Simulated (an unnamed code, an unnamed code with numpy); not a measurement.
Records of electronic-structure calculations.

```cif
data_hfo2
_symmetry_space_group_name_H-M 'P2_1/c'
_symmetry_Int_Tables_number 14
_cell_length_a 5.0965
_cell_length_b 5.1774
_cell_length_c 5.2711
_cell_angle_alpha 90.000
_cell_angle_beta 99.623
_cell_angle_gamma 90.000
_cell_volume 137.13
loop_
_atom_site_label
_atom_site_type_symbol
_atom_site_symmetry_multiplicity
_atom_site_Wyckoff_symbol
_atom_site_fract_x
_atom_site_fract_y
_atom_site_fract_z
_atom_site_occupancy
Hf1 Hf 4 e 0.27716 0.04296 0.20817 1
O1 O 4 e 0.44715 0.75816 0.48002 1
O2 O 4 e 0.07119 0.33727 0.34094 1
_calc_subject 'HfO2: band edges, effective masses and transport'
_calc_method 'DFT PBEsol, scalar-relativistic, plane waves, PAW; PAW set soft_1'
_calc_program 'unnamed code and the unnamed code with numpy post-processing'
_calc_settings_of_one_run 'cutoff 600 eV, 4×4×4 k-mesh, fixed occupations, PAW set soft 1'
_calc_cost '7 runs, 5.3 min in all on 4 threads of Arm Neoverse V1, shared host (the runs of this entry)'
_calc_notes 'Semilocal functionals usually give gaps that are too small, and light masses that are too light along with them. Spin–orbit coupling is left out, which can shift and split bands of the heavier elements.'
_calc_gap '3.967 eV, indirect'
_calc_valence_band_maximum 'Γ'
_calc_conduction_band_minimum 'Y'
_calc_electron_masses_m '0.953, 0.985, 3.4'
_calc_hole_masses_m '1.9, 2.42, 8.83'
_calc_seebeck_coefficient_at_300_k_n_type_1e19_cm_minus3_x_y_z '-369, -345, -344 µV/K'
_calc_seebeck_coefficient_at_300_k_p_type_1e19_cm_minus3_x_y_z '445, 486, 482 µV/K'
```

[Launcher and loader lines and one remark on files are left out of these logs.]

[Logs are printed without paths, hosts, clocks, repeated set-up lines and the standing remarks that a program may print on its own settings, such as how far it seeks lower states.]

[Hosts, paths, dates, database ids (printed as entryN), source tags and the programs' standing remarks are cut or masked in the printed files.]
